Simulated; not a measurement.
# B_O (+1) in a 80-atom cell of Al2O3 (R-3c), part 2 of 2

One charge state (+1) of a substitutional impurity in Al2O3 (R-3c), run in a cell of 80 host atoms with 1 O taken out and 1 B put in.

Plane-wave PAW DFT, PBEsol; relaxation and single points of a defect supercell at fixed charge in a uniform background.

So far. Step 2 (Relaxation, PBEsol): Among the atoms that came to bonding distance: O45–B49 1.52 Å (from 2.73).

## 3. Single point

Level of this step: plane-wave PAW DFT, PBEsol; single point of a charged defect supercell on the structure relaxed with PBEsol; PAW set soft_1.

Defect states can disperse in a cell of this size, so the energy is taken again at a 2×2×2 shifted mesh, on the relaxed structure. This run also reports how far each state near the gap is spread, and the spin density at the nuclei.

The sampling is now a 2×2×2 shifted mesh.

The input, qp1_M2.point/input.yaml:

```yaml
crystal:
  checkpoint: "../qp1_M2.relax.run"
  host: checkpoint
total_charge: 1
basis:
  ecutwfc: 420
  xc_grid: 2
hamiltonian:
  xc: pbesol
  pseudopotentials: { kind: paw, paw: { folder: soft_1 }, xc_functional: pbe }
kpoints:
  mp_grid: { grid: [2, 2, 2], shift: [0.5, 0.5, 0.5] }
magnetization:
  spin_polarized: true
  initial_magnetization: 2
  spin_locking: { lock_magnetization: hard }
scf:
  occupations: { method: fermi_dirac, width: 0.01 }
  max_iter: 60
output:
  forces: true
  eigenvalues: true
  charged_corrections:
    epsilon: [3.29, 3.29, 3.26]
    static_epsilon: [9.66, 9.66, 11.75]
    defect_position: [0.625, 0.277916, 0.472084]
  eigenstates: { localisation: true }
  populations: true
  efg: {}
  band_densities: [{ bands: [v1, v1] }, { bands: [c1, c1] }]
  write_density: true
  write_potential: true
  volumetric_format: npy
  elf: true
checkpoint:
  read: "../qp1_M2.relax.run"
  write: "../qp1_M2.point.run"
  compress: false
  write_wavefunctions: false
  write_every: 100000
```

Run with:

```bash
dft run input.yaml --threads 4 --pin off --max-ram 7536MiB --backend cpu --events-out ev --progress --plain --runs-dir out
```

Numbers of over 12 decimals in the logs are rounded to 6 here.

The program printed:

```text
[...]
crystal.checkpoint: the structure is that of <dir>, a `relax` run, at its step 16: its result, under pbesol at a charge of 1 e; 80 atoms read, 0 with a starting moment; crystal.structure_sha256 for this input is
[...]
Crystal: 80 atoms, lattice volume = 684.717 Å³
Basis set: ecut = 420 eV, 13355 PW (Γ), exchange–correlation on 144×144×144 points (8 copies of the dense FFT grid, shifted against one another)
Bands: 271, of which v1, the nominal top of the filled ones, is band 190 counted from 1 (189 counted from 0)
Symmetry: 1 space group operations
[...]
k-points: 4 of 8 (time reversal used)
[...]
Starting moments: Σ|m| = 2 μB on 80 of 80 sites; this step starts from the density that it was given
[...]
SCF iter   6: F=-43424.951503 eV  HF=-43424.951503 eV  |F-HF|=4.25e-9  |Δ(HF+E_count)|=   3.34e-8  Δρ=7.81e-7 (↑6.93e-7 ↓7.81e-7)  dr2=1.24e-8  dr2_m=5.69e-10  M=2.000 μB ∫|m|=2.055 μB  ethr=2.63e-11  ⟨swp⟩=15.4  Hψ=14030  notcnv=0
SCF 1 converged in 6 iterations: F = -43424.951503 eV  dr2 = 1.24e-8
[...]
SCF converged after 6 iterations
Stability checked in part: among states of this total moment the steps that led to this state did not find it unstable. No probe was made; neither looks for a lower state of another moment (fixed_total_moment; see scf.lower_state_search)
Magnetization: 2.0000 μB (191.0000 up, 189.0000 down)
Absolute magnetization: 2.0581 μB (∫|ρ↑−ρ↓|, with the PAW one-centre terms)
[...]
Per-site moments (μB) at R_I (Å): [(0.000120137, 0.760504), (0.028133, 0.760964), (0.000241938, 0.767744), [... 77 left out ...]
Free energy (F): -43424.951503 eV
[...]
Internal energy: -43424.951503 eV  (E = F + TS)
E sigma→0 (E₀):  -43424.951503 eV
Fermi energy:    10.907939 (↑ 12.188345, ↓ 9.534899) eV
[...]
--- Forces (eV/Å), atoms counted from 1 ---
  atom   1  Al    -0.00419878    -0.00071989    -0.00143902
  atom   2  Al    -0.00415636    -0.00847602     0.01116784
  [... 13 atoms left out ...]
  atom  16  O     -0.00252052    -0.00299065    -0.00797696
  [... 24 atoms left out ...]
  atom  41  Al     0.00308205    -0.01235037    -0.01064142
  [... 3 atoms left out ...]
  atom  45  O      0.00610624     0.00315363    -0.03104619
  [... 3 atoms left out ...]
  atom  49  B      0.01197452    -0.00219525     0.01401186
  [... 3 atoms left out ...]
  atom  53  Al     0.00484480    -0.00046203     0.01325401
  atom  54  Al     0.00015588     0.00535975    -0.01432708
  [... 2 atoms left out ...]
  atom  57  O     -0.00308598    -0.00013131    -0.00408995
  atom  58  O     -0.00891834     0.00507923    -0.00992449
  [... 21 atoms left out ...]
  atom  80  O     -0.00342669     0.01317608     0.00397849
  max |Σ_I F_I| component: 2.52e-5 eV/Å
--- PAW observables at the nuclei: V_zz in 10²¹ V/m², potentials from the cell's mean, atoms counted from 1 ---
  [... 2 lines on atoms farther from the defect left out ...]
  atom   2  Al V_zz =    -1.542207   η = 0.7363   by run symmetry: allowed
            electrostatic potential = -1231.868623 V   contact ρ = 10083.000768 e/Å³   contact ρ_s (e/Å³): all electrons +1.453830, valence +1.475580
  [... 26 lines on atoms farther from the defect left out ...]
  atom  16  O  V_zz =    -3.667098   η = 0.7018   by run symmetry: allowed
[...]
atom  41  Al V_zz =    -2.547224   η = 0.3529   by run symmetry: allowed
[...]
atom  45  O  V_zz =    +6.781288   η = 0.4269   by run symmetry: allowed
[...]
atom  49  B  V_zz =    +0.726100   η = 0.1060   by run symmetry: allowed
[...]
atom  53  Al V_zz =    -2.421461   η = 0.5313   by run symmetry: allowed
[...]
atom  54  Al V_zz =    +0.980814   η = 0.9657   by run symmetry: allowed
[...]
atom  57  O  V_zz =    -4.035582   η = 0.5850   by run symmetry: allowed
[...]
atom  58  O  V_zz =    -4.051559   η = 0.2623   by run symmetry: allowed
[...]
atom  80  O  V_zz =    -2.827286   η = 0.4271   by run symmetry: allowed
[...]
F Makov-Payne    = n/a  (the rows are of the electrons' constant alone; dft place-levels tells what screens the charge)
[...]
--- Band table (eV; the first three rows and the last of 8) ---
[...]
[... further k-points left out ...]
--- Löwdin populations: 80 sites ---
  site symbol       q [e]    m [muB]
     0     Al      1.7318    -0.0002
     1     Al      1.8148     0.0796
  [... 13 atoms left out ...]
    15      O      6.7655     0.0343
  [... 24 atoms left out ...]
    40     Al      1.8387     0.0700
  [... 3 atoms left out ...]
    44      O      6.5437     0.0680
  [... 3 atoms left out ...]
    48      B      3.4253     1.2219
  [... 3 atoms left out ...]
    52     Al      1.7409     0.0454
    53     Al      1.7684     0.0441
  [... 2 atoms left out ...]
    56      O      6.7655     0.0019
    57      O      6.7637     0.0298
  [... 21 atoms left out ...]
    79      O      6.7633     0.0544
  spilling = 0.007879 (of n_electrons = 380.000000)
--- Band densities, each state counted as filled ---
  window                                       electrons  max residual (eV)  cut levels
  bands: [v1, v1]                    1.000000 + 1.000000             2.3e-4           0
  bands: [c1, c1]                    1.000000 + 1.000000             2.5e-4           0
```

Run time: 2.2 min. Hardware: 4 threads of Arm Neoverse V1, shared host; peak memory 3.9 GiB.

The column dr2 measures how far the density is from self-consistency, as an energy; F and HF (Harris–Foulkes) agree once it is small.

Under PBEsol at a 2×2×2 shifted mesh the largest force component on this structure is 0.03 eV/Å.

From eigenstates.tsv, first k-point; energies on the run's zero. The participation number counts the atoms that a state is spread over, of 80; bands count from 0.

| spin | band | energy (eV) | occupation | participation | largest share on | share |
| --- | --- | --- | --- | --- | --- | --- |
| down | 183 | 7.258 | 1.00 | 33.1 | O37 | 0.09 |
| down | 184 | 7.277 | 1.00 | 32.7 | O47 | 0.06 |
| down | 185 | 7.295 | 1.00 | 39.2 | O37 | 0.05 |
| down | 186 | 7.408 | 1.00 | 43.6 | O55 | 0.04 |
| down | 187 | 7.454 | 1.00 | 46.3 | O19 | 0.04 |
| down | 188 | 7.836 | 1.00 | 8.3 | B49 | 0.32 |
| down | 189 | 11.181 | 0.00 | 4.6 | B49 | 0.43 |
| down | 190 | 12.028 | 0.00 | 4.5 | B49 | 0.44 |
| down | 191 | 13.785 | 0.00 | 55.0 | Al61 | 0.06 |
| down | 192 | 14.723 | 0.00 | 30.0 | B49 | 0.10 |
| down | 193 | 15.595 | 0.00 | 67.0 | Al61 | 0.04 |
| up | 185 | 7.279 | 1.00 | 35.9 | O36 | 0.06 |
| up | 186 | 7.387 | 1.00 | 39.2 | B49 | 0.07 |
| up | 187 | 7.401 | 1.00 | 40.9 | O58 | 0.06 |
| up | 188 | 7.444 | 1.00 | 44.9 | O80 | 0.04 |
| up | 189 | 9.813 | 1.00 | 4.6 | B49 | 0.43 |
| up | 190 | 10.672 | 1.00 | 4.2 | B49 | 0.46 |
| up | 191 | 13.699 | 0.00 | 44.7 | Al61 | 0.06 |
| up | 192 | 14.459 | 0.00 | 28.0 | B49 | 0.12 |
| up | 193 | 15.516 | 0.00 | 71.6 | B49 | 0.03 |
| up | 194 | 15.845 | 0.00 | 20.5 | Al61 | 0.17 |
| up | 195 | 16.306 | 0.00 | 47.2 | Al54 | 0.06 |

Under PBEsol at the first k-point of a 2×2×2 shifted mesh, the highest filled state is spin up, spread over 4 of 80 atoms, and the lowest empty one, 0.51 eV above it, is spin down, spread over 5 of 80 atoms.

Löwdin populations of the atoms near the centre, and their excess over far atoms of the same element, which can also hold differences between inequivalent host sites (the log counts sites from 0):

| atom | distance from the centre (Å) | electrons | excess |
| --- | --- | --- | --- |
| B49 | 0.70 | 3.425 | - |
| Al2 | 1.97 | 1.815 | 0.081 |
| Al54 | 1.98 | 1.768 | 0.035 |
| Al41 | 2.05 | 1.839 | 0.105 |
| Al53 | 2.15 | 1.741 | 0.008 |
| O45 | 2.17 | 6.544 | -0.225 |
| O16 | 2.59 | 6.765 | -0.003 |
| O80 | 2.60 | 6.763 | -0.005 |

The largest moments in the atoms' spheres: B49 0.34, O47 0.06, O80 0.05, O45 0.05, O18 0.05, O50 0.04 μB.

Contact couplings A = (2/3) μ0 ge μB gN μN ρs / (2S h), for each element's most abundant magnetic isotope:

| atom | isotope | distance from the centre (Å) | contact spin density (e/Å³) | A (MHz) |
| --- | --- | --- | --- | --- |
| Al2 | 27Al | 1.97 | 1.45 | 125.6 |
| Al41 | 27Al | 2.05 | 1.20 | 103.8 |
| Al54 | 27Al | 1.98 | 0.456 | 39.4 |
| Al53 | 27Al | 2.15 | 0.383 | 33.1 |
| B49 | 11B | 0.70 | 0.282 | 29.9 |
| O80 | 17O | 2.60 | 0.484 | -21.7 |
| O47 | 17O | 2.86 | 0.435 | -19.6 |
| O18 | 17O | 2.71 | 0.369 | -16.6 |
| O50 | 17O | 2.95 | 0.315 | -14.1 |
| O46 | 17O | 2.95 | 0.275 | -12.3 |

Spin density in the ac plane at fractional y = 0.278, through the centre, with atoms of Al and O and B within 0.45 Å of it.

Ten even steps from '_' (0.00 e/Å³) to '@' (0.37 e/Å³), each cell a mean:
```
__________________________________________________________
__________________________________________________________
__________________________________________________________
__________________________________________________________
__________________________________________________________
__________________________________________________________
__________________________________________________________
__________________________________________________________
__________________________________________________________
__________________________________________________________
____________________________....__________________________
____________________....____..::::..______________________
____________________________..==++--____....______________
______________________________--**%%==::----..____________
______________________________..--##@@%%%%**==..__________
__________________________________::++%%@@##++::__________
____________________________________..::====--::__________
________________________________________........__________
__________________________________________________________
__________________________________________________________
__________________________________________________________
__________________________________________________________
__________________________________________________________
__________________________________________________________
```
Columns run along a (10.3 Å), rows up along c (10.3 Å). Atoms in or near the plane, at fractional coordinates: Al at (0.32, 0.32), O at (0.38, 0.03), O at (0.12, 0.47), Al at (0.32, 0.82), O at (0.36, 0.53), O at (0.13, 0.97), Al at (0.84, 0.31), O at (0.87, 0.03), B at (0.66, 0.42), Al at (0.82, 0.82), O at (0.88, 0.53), O at (0.63, 0.97).

Valence density in the ac plane at fractional y = 0.278, through the centre, with atoms of Al and O and B within 0.45 Å of it. It is the smooth field of the valence electrons, not physical close to the nuclei.

Ten steps, logarithmic in the rise over the least value, from '0' (0.0 e/Å³) to '9' (7.6 e/Å³), each cell a mean:
```
25799743357764236998632467653
23578853234553224688742235543
11245653212332211356543112322
22112232100122222112332101222
44320001111122344310011111223
45532000012222355531000122223
34543100001222245542000012222
22333210000111123443100001111
12222222211001111232222211111
23332223443211111111223443111
35664224676421222221124676422
36897533578743233332223578642
35899743357653234444322467753
23578753234543234554432235543
21245553212322123445543222332
22212232100122222334443211122
44321001111122333222333221123
45542000012222344421111222223
34553100001222234432100011222
22343210000111123332110001111
11222222211111112222222211011
23332123443211123322234443111
35654223566532245653234676422
36887532478753247886324688642
```
Columns run along a (10.3 Å), rows up along c (10.3 Å). Atoms in or near the plane, at fractional coordinates: Al at (0.32, 0.32), O at (0.38, 0.03), O at (0.12, 0.47), Al at (0.32, 0.82), O at (0.36, 0.53), O at (0.13, 0.97), Al at (0.84, 0.31), O at (0.87, 0.03), B at (0.66, 0.42), Al at (0.82, 0.82), O at (0.88, 0.53), O at (0.63, 0.97).

ELF in the ac plane at fractional y = 0.278, through the centre, with atoms of Al and O and B within 0.45 Å of it. It is the smooth field of the valence electrons, not physical close to the nuclei.

Ten even steps from '0' (0.01) to '9' (0.93), each cell a mean:
```
26855862378885148647742688873
13677885147874115777872268752
00257886102431001368884013321
22102454100011222013552000011
56520011000012466410010001113
57863000001212478851000012222
26886100001121258884100001221
02565200000011025785100000111
01122113320000001343112210000
24441036775200111221136764100
47886226888631355543136888621
48778623788863588876424788861
26745862488873389878742588873
12677885147763158735985257763
00247886102321015753898313421
22102454000011111356799500011
56630001000012454113677510013
57874000002221367521123211212
25887200001221147862000001221
12577300000011014663000000011
00122112220000001221123310000
13432015775200124421147764100
47886214888741267874137888621
48878722688873268778414888851
```
Columns run along a (10.3 Å), rows up along c (10.3 Å). Atoms in or near the plane, at fractional coordinates: Al at (0.32, 0.32), O at (0.38, 0.03), O at (0.12, 0.47), Al at (0.32, 0.82), O at (0.36, 0.53), O at (0.13, 0.97), Al at (0.84, 0.31), O at (0.87, 0.03), B at (0.66, 0.42), Al at (0.82, 0.82), O at (0.88, 0.53), O at (0.63, 0.97).

From the caveats of place-levels on the PBEsol run of this state at a 2×2×2 shifted mesh, each cut to its opening words:

- charge +1 (2 μB): its alignment with the host at atomic sites is doubtful: the mean over the far sites moves by +0.0542 eV from their farther parts to their nearer, more than [...]
- charge +1 (2 μB): its displacements don't fall off away from the defect: farther atoms stand 0.031 Å off the host's places

## 4. What came out

```
charge                                                                 : +1
total moment                                                           : 2.00 μB, locked in the input
energy over the lowest state of this charge, uncorrected               : 0.74 eV
energy gained in the first finished relaxation of this state as set up : 5.03 eV, from the randomly displaced start
largest displacement from the ideal sites                              : 0.71 Å
neighbours of B49                                                      : O 1.52, Al 2.04, Al 2.04, Al 2.14, Al 2.45, O 2.47 Å
correction by place-levels, image charge and alignment (PBEsol)        : 0.17 eV
move of B49 off its site                                               : 0.71 Å
highest filled state at the first k-point                              : spin up, spread over 4 of 80 atoms
lowest empty state at the first k-point                                : 0.51 eV above it, spin down, spread over 5 of 80 atoms
largest contact hyperfine coupling                                     : 126 MHz (27Al, Al2)
```

**Reading.** At charge +1 the cell relaxes by 5.03 eV from its start (a figure that depends in part on that start) in its first finished relaxation; after the last one (PBEsol) atoms stand up to 0.71 Å from the ideal sites; at the first k-point the highest filled state is spread over 4 of 80 atoms and the lowest empty one lies 0.51 eV above it. place-levels (PBEsol) holds charge +1 at 0 μB (lowest) and 2 μB (0.74 eV over the lowest), and puts (+1/0) at 3.88 eV (no change of the lowest state) above the valence top, with a gap of 6.04 eV. Another run of this charge, with another spin or start, lies 0.74 eV lower under PBEsol at a 2×2×2 shifted mesh, so this is not the ground state. The energy fell by 5.028 eV from the randomly displaced start; against the sites as typed, B49 ends farthest off, by 0.71 Å. B49 ends 0.70 Å from where it was put, so the defect's name tells the start alone. What this leaves open: PBEsol makes the gap too small and tends to spread out bound carriers.

[Logs are printed without paths, hosts, clocks, repeated set-up lines and the standing remarks that a program may print on its own settings, such as how far it seeks lower states.]

[Hosts, paths, dates, database ids (printed as entryN), source tags and the programs' standing remarks are cut or masked in the printed files.]

[A defect's name tells the site on which it was built; relaxed atoms can leave that site.]

[For some hosts the program warned that the k-mesh of the response run may be too coarse for force constants and the static dielectric constant; such warnings are not shown here.]
